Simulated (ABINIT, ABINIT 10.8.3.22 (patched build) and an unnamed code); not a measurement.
# GaN (F-43m): one GW calculation in two programs

Wanted: a cross-check of GW on GaN (F-43m) between programs and kinds of potentials.

Calculated with ABINIT 10.8.3.22 (patched build) and the unnamed code; LDA and many-body steps on it, plane waves.

## 1. Set-up

It takes space group F-43m (No. 216, cubic). Conventional cell: a = 4.507 Å, b = 4.507 Å, c = 4.507 Å, α = 90.00°, β = 90.00°, γ = 90.00°. Ga has 4 N at 1.95 Å nearest. N has 4 Ga at 1.95 Å nearest. Farther neighbours and most contacts between anions are not listed.

The cell and positions are those that the Materials Project relaxed with its own functionals (PBE, PBE+U or r2SCAN), kept fixed. This is not the form that GaN usually takes at ambient conditions.

## 2. Empty states on the mesh, 4×4×4 mesh, 83 bands

This step: ABINIT 10.8.3.22 (patched build); DFT, LDA, plane waves, norm-conserving pseudopotentials.

The sums over transitions need many empty states on a uniform mesh; this step solves for them.

File run.abi:

```
acell 3*1.0 Angstrom
rprim 
  0.000000000000 2.253500607500 2.253500607500
  2.253500607500 0.000000000000 2.253500607500
  2.253500607500 2.253500607500 0.000000000000
ntypat 2
znucl 31 7
natom 2
typat 1 2
xred 
  0.000000000000 0.000000000000 0.000000000000
  0.750000000000 0.750000000000 0.750000000000
pp_dirpath "pseudos"
pseudos "Ga.upf, N.upf"
ecut 36
ngkpt 4 4 4
nshiftk 1
shiftk 0 0 0
kptopt 1
chksymbreak 0
iscf -2
irdden 1
istwfk *1
nband 83
nbdbuf 6
tolwfr 1e-09
nstep 60
prtvol 0
indata_prefix "in"
outdata_prefix "out"
tmpdata_prefix "tmp"
```

The run is started by

```sh
$ abinit run.abi > log
```

Numbers of over 12 decimals in the logs are rounded to 6 here.

Output:

```text
.Version 10.8.3.22 of ABINIT. v10.8.2 released Aug 2026.

 Symmetries : space group F-4 3 m (#216); Bravais cF (face-center cubic)
[... echo of the input left out ...]
== DATASET  1 ==================================================================
-   mpi_nproc: 1, omp_nthreads: -1 (-1 if OMP is not activated)

--- !DatasetInfo
iteration_state: {dtset: 1, }
dimensions: {natom: 2, nkpt: 8, mband: 83, nsppol: 1, nspinor: 1, nspden: 1, mpw: 1639, }
cutoff_energies: {ecut:  36.0, pawecutdg:  -1.0, }
[...]
3.77969    3.77969    3.77969    4.04998    4.04998    4.18182    4.18182    4.18182
   4.19077    4.48912    4.48912    4.48912    4.61384    4.61384    4.61384    4.75585
   4.75595    4.76690    4.82029
 prteigrs : prtvol=0 or 1, do not print more k-points.

== END DATASET(S) ==============================================================
================================================================================

 -outvars: echo values of variables after computation  --------
            nband          83
             nkpt           8
          spgroup         216
 [... the other variables as echoed above ...]

 Calculation completed.
```

Wall time 26 s (1 MPI rank of Arm Neoverse V1, shared host); peak memory 0.07 GiB.

Numbers from this step:

```yaml
gap: 1.770 eV
k_of_the_valence_top: 0, 0, 0
k_of_the_conduction_bottom: 0, 0, 0
least_direct_gap: 1.770 eV
k_points_computed: 8
lowest_point_of_the_top_converged_band_above_the_valence_top: 107.4101 eV
```

On this mesh the gap is 1.770 eV.

The density comes from a self-consistent run that is not shown.

## 3. Screening, 4×4×4 mesh, 36 bands, screening to 141.5 eV

The RPA dielectric matrix is built and inverted for each q.

This step: RPA screening on LDA, plane waves, norm-conserving pseudopotentials.

run.abi: that of step 2 with these lines changed.

```diff
@@ -20,10 +20,11 @@
 chksymbreak 0
-iscf -2
-irdden 1
 istwfk *1
-nband 83
-nbdbuf 6
-tolwfr 1e-09
-nstep 60
-prtvol 0
+occopt 1
+irdwfk 1
+optdriver 3
+nband 36
+ecuteps 5.2
+inclvkb 2
+awtr 1
+symchi 1
 indata_prefix "in"
```

The run is started by

```sh
$ abinit run.abi > log
```

Output:

```text
.Version 10.8.3.22 of ABINIT. v10.8.2 released Aug 2026.

 Symmetries : space group F-4 3 m (#216); Bravais cF (face-center cubic)
[... echo of the input left out ...]
== DATASET  1 ==================================================================
-   mpi_nproc: 1, omp_nthreads: -1 (-1 if OMP is not activated)

--- !DatasetInfo
iteration_state: {dtset: 1, }
dimensions: {natom: 2, nkpt: 8, mband: 36, nsppol: 1, nspinor: 1, nspden: 1, mpw: 1639, }
cutoff_energies: {ecut:  36.0, pawecutdg:  -1.0, }
electrons: {nelect:   1.80000000E+01, charge:   0.00000000E+00, occopt:   1.00000000E+00, tsmear:   1.00000000E-02, }

 SCREENING: Calculation of the susceptibility and dielectric matrices

 Based on a program developped by R.W. Godby, V. Olevano, G. Onida, and L. Reining.
 Incorporated in ABINIT by V. Olevano, G.-M. Rignanese, and M. Torrent.
.Using double precision arithmetic ; gwpc =  8

[... cell and pseudopotentials left out ...]
--------------------------------------------------------------------------------

 ==== K-mesh for the wavefunctions ====
 Number of points in the irreducible wedge :     8
[... list of points left out ...]
 Together with 24 symmetry operations and time-reversal symmetry
 yields    64 points in the full Brillouin Zone.

 ==== Q-mesh for the screening function ====
 Number of points in the irreducible wedge :     8
[... list of points left out ...]
 Together with 24 symmetry operations and time-reversal symmetry
 yields    64 points in the full Brillouin Zone.

 setmesh: FFT mesh size selected  =    24x   24x   24
          total number of points  =        13824

 vcoul_init : cutoff-mode = AUXILIARY_FUNCTION
 q-points for optical limit:   1
     1)      0.000010    0.000020    0.000030

- screening: taking advantage of time-reversal symmetry
- Maximum band index for partially occupied states nbvw = 9
- Remaining bands to be divided among processors   nbcw = 27
- Number of bands treated by each node ~27

 Number of electrons calculated from density =   18.0000; Expected =   18.0000
 average of density, n =  0.116539
 r_s =    1.2700
 omega_plasma =   32.9300 [eV]

 calculating chi0 at frequencies [eV] :
  1    0.000000E+00    0.000000E+00
  2    0.000000E+00    3.293002E+01

--------------------------------------------------------------------------------
  q-point number  1        q = ( 0.000000, 0.000000, 0.000000) [r.l.u.]
--------------------------------------------------------------------------------
[... chi0 elements left out ...]
 For q-point:  0.000010 0.000020 0.000030
  dielectric constant =   9.3277
  dielectric constant without local fields =   9.9624

  Average fulfillment of the sum rule on Im[epsilon] for q-point    1 :     37.25  [%]
[... wings left out ...]
  q-point number  2        q = ( 0.250000, 0.000000, 0.000000) [r.l.u.]
--------------------------------------------------------------------------------
[... chi0 elements left out ...]
  Average fulfillment of the sum rule on Im[epsilon] for q-point    2 :     56.22  [%]

 [... 6 further q-points ...]
```

Elapsed: 11 s, on 1 MPI rank; peak memory 0.13 GiB.

This step gave:

```
ε∞ with local fields, on this mesh, along the program's q direction : 9.328
the same without local fields                                       : 9.962
plasma frequency                                                    : 32.93 eV
plane waves in the screening matrix                                 : 89
```

Local fields lower ε∞ by 6 %. On a Γ-centred mesh this coarse the value itself is usually too large, while a short band sum pulls it down.

## 4. ABINIT, norm-conserving, Godby-Needs plasmon pole

The self-energy is evaluated for the states that the input lists, and the levels follow from it, in one-shot runs by the linearised quasiparticle equation.

This step: G0W0 on LDA, plane waves, norm-conserving pseudopotentials.

run.abi: that of step 3 with these lines changed.

```diff
@@ -23,8 +23,15 @@
 irdwfk 1
-optdriver 3
+optdriver 4
 nband 36
+gwcalctyp 0
+ecutsigx 36
+symsigma 1
+nkptgw 1
+kptgw 
+  0.0000000000 0.0000000000 0.0000000000
+bdgw 
+  7 13
 ecuteps 5.2
-inclvkb 2
-awtr 1
-symchi 1
+irdscr 1
+ppmodel 1
 indata_prefix "in"
```

The run is started by

```sh
$ abinit run.abi > log
```

Output:

```text
.Version 10.8.3.22 of ABINIT. v10.8.2 released Aug 2026.

 Symmetries : space group F-4 3 m (#216); Bravais cF (face-center cubic)
[... echo of the input left out ...]
== DATASET  1 ==================================================================
-   mpi_nproc: 1, omp_nthreads: -1 (-1 if OMP is not activated)

--- !DatasetInfo
iteration_state: {dtset: 1, }
dimensions: {natom: 2, nkpt: 8, mband: 36, nsppol: 1, nspinor: 1, nspden: 1, mpw: 1639, }
cutoff_energies: {ecut:  36.0, pawecutdg:  -1.0, }
electrons: {nelect:   1.80000000E+01, charge:   0.00000000E+00, occopt:   1.00000000E+00, tsmear:   1.00000000E-02, }

 SIGMA: Calculation of the GW corrections

 Based on a program developped by R.W. Godby, V. Olevano, G. Onida, and L. Reining.
 Incorporated in ABINIT by V. Olevano, G.-M. Rignanese, and M. Torrent.
.Using double precision arithmetic ; gwpc =  8

[... cell and pseudopotentials left out ...]
--------------------------------------------------------------------------------

 ==== K-mesh for the wavefunctions ====
 Number of points in the irreducible wedge :     8
[... list of points left out ...]
 Together with 24 symmetry operations and time-reversal symmetry
 yields    64 points in the full Brillouin Zone.

 ==== Q-mesh for screening function ====
 Number of points in the irreducible wedge :     8
[... list of points left out ...]
 Together with 24 symmetry operations and time-reversal symmetry
 yields    64 points in the full Brillouin Zone.

 vcoul_init : cutoff-mode = AUXILIARY_FUNCTION
 q-points for optical limit:   1
     1)      0.000010    0.000020    0.000030
 setmesh: FFT mesh size selected  =    36x   36x   36
          total number of points  =        46656

 Number of electrons calculated from density =   18.0000; Expected =   18.0000
 average of density, n =  0.116539
 r_s =    1.2700
 omega_plasma =   32.9300 [eV]

 === KS Band Gaps ===
  >>>> For spin  1
   Minimum direct gap =   1.7696 [eV], located at k-point      :   0.0000  0.0000  0.0000
   Fundamental gap    =   1.7696 [eV], Top of valence bands at :   0.0000  0.0000  0.0000
                                       Bottom of conduction at :   0.0000  0.0000  0.0000
 SIGMA fundamental parameters:
 PLASMON POLE MODEL  1
 number of plane-waves for SigmaX                 1639
 number of plane-waves for SigmaC and W             89
 number of plane-waves for wavefunctions          1639
 number of bands                                    36
 number of independent spin polarizations            1
 number of spinorial components                      1
 number of k-points in IBZ                           8
 number of q-points in IBZ                           8
 number of symmetry operations                      24
 number of k-points in BZ                           64
 number of q-points in BZ                           64
 number of frequencies for dSigma/dE                 9
 frequency step for dSigma/dE [eV]                0.25
 number of omega for Sigma on real axis              0
 max omega for Sigma on real axis  [eV]           0.00
 zcut for avoiding poles [eV]                     0.10

 EPSILON^-1 parameters (SCR file):
 dimension of the eps^-1 matrix on file             89
 dimension of the eps^-1 matrix used                89
 number of plane-waves for wavefunctions          1639
 number of bands                                    36
 number of q-points in IBZ                           8
 number of frequencies                               2
 number of real frequencies                          1
 number of imag frequencies                          1

 matrix elements of self-energy operator (all in [eV])

 Perturbative Calculation

--- !SelfEnergy_ee
iteration_state: {dtset: 1, }
kpoint     : [   0.000,    0.000,    0.000, ]
spin       : 1
KS_gap     :    1.770
QP_gap     :    2.246
Delta_QP_KS:    0.477
data: !SigmaeeData |
     Band     E0 <VxcDFT>   SigX SigC(E0)      Z dSigC/dE  Sig(E)    E-E0       E
        7   4.956 -18.201 -21.323   3.518   0.791  -0.265 -17.887   0.314   5.270
        8   4.956 -18.201 -21.323   3.518   0.791  -0.265 -17.887   0.314   5.270
        9   4.956 -18.201 -21.323   3.518   0.791  -0.265 -17.887   0.314   5.270
       10   6.725 -14.263  -9.748  -3.543   0.814  -0.228 -13.472   0.790   7.516
       11  15.112 -12.737  -7.225  -4.495   0.829  -0.207 -11.895   0.842  15.954
       12  15.112 -12.737  -7.225  -4.495   0.829  -0.207 -11.895   0.842  15.954
       13  15.112 -12.737  -7.225  -4.495   0.829  -0.207 -11.895   0.842  15.954

== END DATASET(S) ==============================================================
================================================================================

 -outvars: echo values of variables after computation  --------
           etotal      0.0000000000E+00
            nband          36
             nkpt           8
          spgroup         216
 [... the other variables as echoed above ...]

 Calculation completed.
```

It took 3.3 s on 1 MPI rank; peak memory 0.14 GiB.

Numbers from this step:

```yaml
g0w0_gap_on_the_points_computed: 2.246 eV
starting_gap_on_the_mesh: 1.770 eV
k_of_the_valence_top: 0, 0, 0
k_of_the_conduction_bottom: 0, 0, 0
z_at_the_valence_top: 0.791
z_at_the_conduction_bottom: 0.814
least_direct_g0w0_gap_on_the_computed_points: 2.246 eV
```

The gap on the mesh goes from 1.77 eV to 2.25 eV, a correction of +0.48 eV.

## 5. Screening, 4×4×4 mesh, 36 bands, screening to 141.5 eV

This step: RPA screening on LDA, plane waves, norm-conserving pseudopotentials.

run.abi: that of step 4 with these lines changed.

```diff
@@ -23,15 +23,14 @@
 irdwfk 1
-optdriver 4
+optdriver 3
 nband 36
-gwcalctyp 0
-ecutsigx 36
-symsigma 1
-nkptgw 1
-kptgw 
-  0.0000000000 0.0000000000 0.0000000000
-bdgw 
-  7 13
 ecuteps 5.2
-irdscr 1
-ppmodel 1
+inclvkb 2
+awtr 1
+symchi 1
+gwcalctyp 2
+nfreqre 16
+freqremax 40 eV
+nfreqim 8
+spmeth 1
+nomegasf 120
 indata_prefix "in"
```

The run is started by

```sh
$ abinit run.abi > log
```

Output:

```text
.Version 10.8.3.22 of ABINIT. v10.8.2 released Aug 2026.

 Symmetries : space group F-4 3 m (#216); Bravais cF (face-center cubic)
[... echo of the input left out ...]
== DATASET  1 ==================================================================
-   mpi_nproc: 1, omp_nthreads: -1 (-1 if OMP is not activated)

--- !DatasetInfo
iteration_state: {dtset: 1, }
dimensions: {natom: 2, nkpt: 8, mband: 36, nsppol: 1, nspinor: 1, nspden: 1, mpw: 1639, }
cutoff_energies: {ecut:  36.0, pawecutdg:  -1.0, }
electrons: {nelect:   1.80000000E+01, charge:   0.00000000E+00, occopt:   1.00000000E+00, tsmear:   1.00000000E-02, }

 SCREENING: Calculation of the susceptibility and dielectric matrices

 Based on a program developped by R.W. Godby, V. Olevano, G. Onida, and L. Reining.
 Incorporated in ABINIT by V. Olevano, G.-M. Rignanese, and M. Torrent.
.Using double precision arithmetic ; gwpc =  8

[... cell and pseudopotentials left out ...]
--------------------------------------------------------------------------------

 ==== K-mesh for the wavefunctions ====
 Number of points in the irreducible wedge :     8
[... list of points left out ...]
 Together with 24 symmetry operations and time-reversal symmetry
 yields    64 points in the full Brillouin Zone.

 ==== Q-mesh for the screening function ====
 Number of points in the irreducible wedge :     8
[... list of points left out ...]
 Together with 24 symmetry operations and time-reversal symmetry
 yields    64 points in the full Brillouin Zone.

 setmesh: FFT mesh size selected  =    24x   24x   24
          total number of points  =        13824

 vcoul_init : cutoff-mode = AUXILIARY_FUNCTION
 q-points for optical limit:   1
     1)      0.000010    0.000020    0.000030

- screening: taking advantage of time-reversal symmetry
- Maximum band index for partially occupied states nbvw = 9
- Remaining bands to be divided among processors   nbcw = 27
- Number of bands treated by each node ~27

 Number of electrons calculated from density =   18.0000; Expected =   18.0000
 average of density, n =  0.116539
 r_s =    1.2700
 omega_plasma =   32.9300 [eV]

 calculating chi0 at frequencies [eV] :
  1    0.000000E+00    0.000000E+00
  2    2.666667E+00    0.000000E+00
  3    5.333333E+00    0.000000E+00
[...]
23    0.000000E+00    8.386704E+01
 24    0.000000E+00    1.180857E+02

--------------------------------------------------------------------------------
  q-point number  1        q = ( 0.000000, 0.000000, 0.000000) [r.l.u.]
--------------------------------------------------------------------------------
[... chi0 elements left out ...]
  [... further frequencies ...]

 No. of calculated frequencies >  15, stop printing
 For q-point:  0.000010 0.000020 0.000030
  dielectric constant =   9.4173
  dielectric constant without local fields =  10.0614

  Average fulfillment of the sum rule on Im[epsilon] for q-point    1 :     37.25  [%]
[... wings left out ...]
  q-point number  2        q = ( 0.250000, 0.000000, 0.000000) [r.l.u.]
--------------------------------------------------------------------------------
[... chi0 elements left out ...]
  [... further frequencies ...]

 No. of calculated frequencies >  15, stop printing
  Average fulfillment of the sum rule on Im[epsilon] for q-point    2 :     56.22  [%]

 [... 6 further q-points ...]
```

Run time: 14 s. Hardware: 1 MPI rank; peak memory 0.14 GiB.

This step gave:

```yaml
eps_infinity_with_local_fields_on_this_mesh_along_the_program_s_q_direction: 9.417
the_same_without_local_fields: 10.06
plasma_frequency: 32.93 eV
plane_waves_in_the_screening_matrix: 89
```

(Part 1 of 2 ends here.)

[Paths, hosts, dates, memory and timing lines, banners, echoed tables and standing remarks are left out of the program output.]

[Logs are printed without paths, hosts, clocks, repeated set-up lines and the standing remarks that a program may print on its own settings, such as how far it seeks lower states.]

[Runs of the session that timed out or met a known fault of the program may be left out.]

[Hosts, paths, dates, database ids (printed as entryN), source tags and the programs' standing remarks are cut or masked in the printed files.]

[G0W0 gaps are taken among the corrected bands and points alone; a level outside them can change the order at an edge.]

[Where the unnamed code stands beside ABINIT at settings called matched, ABINIT's density can come from a denser mesh and the files from another edition; pairs whose starting gaps differed by over 0.03 eV were left out, so agreement reads better than it is.]
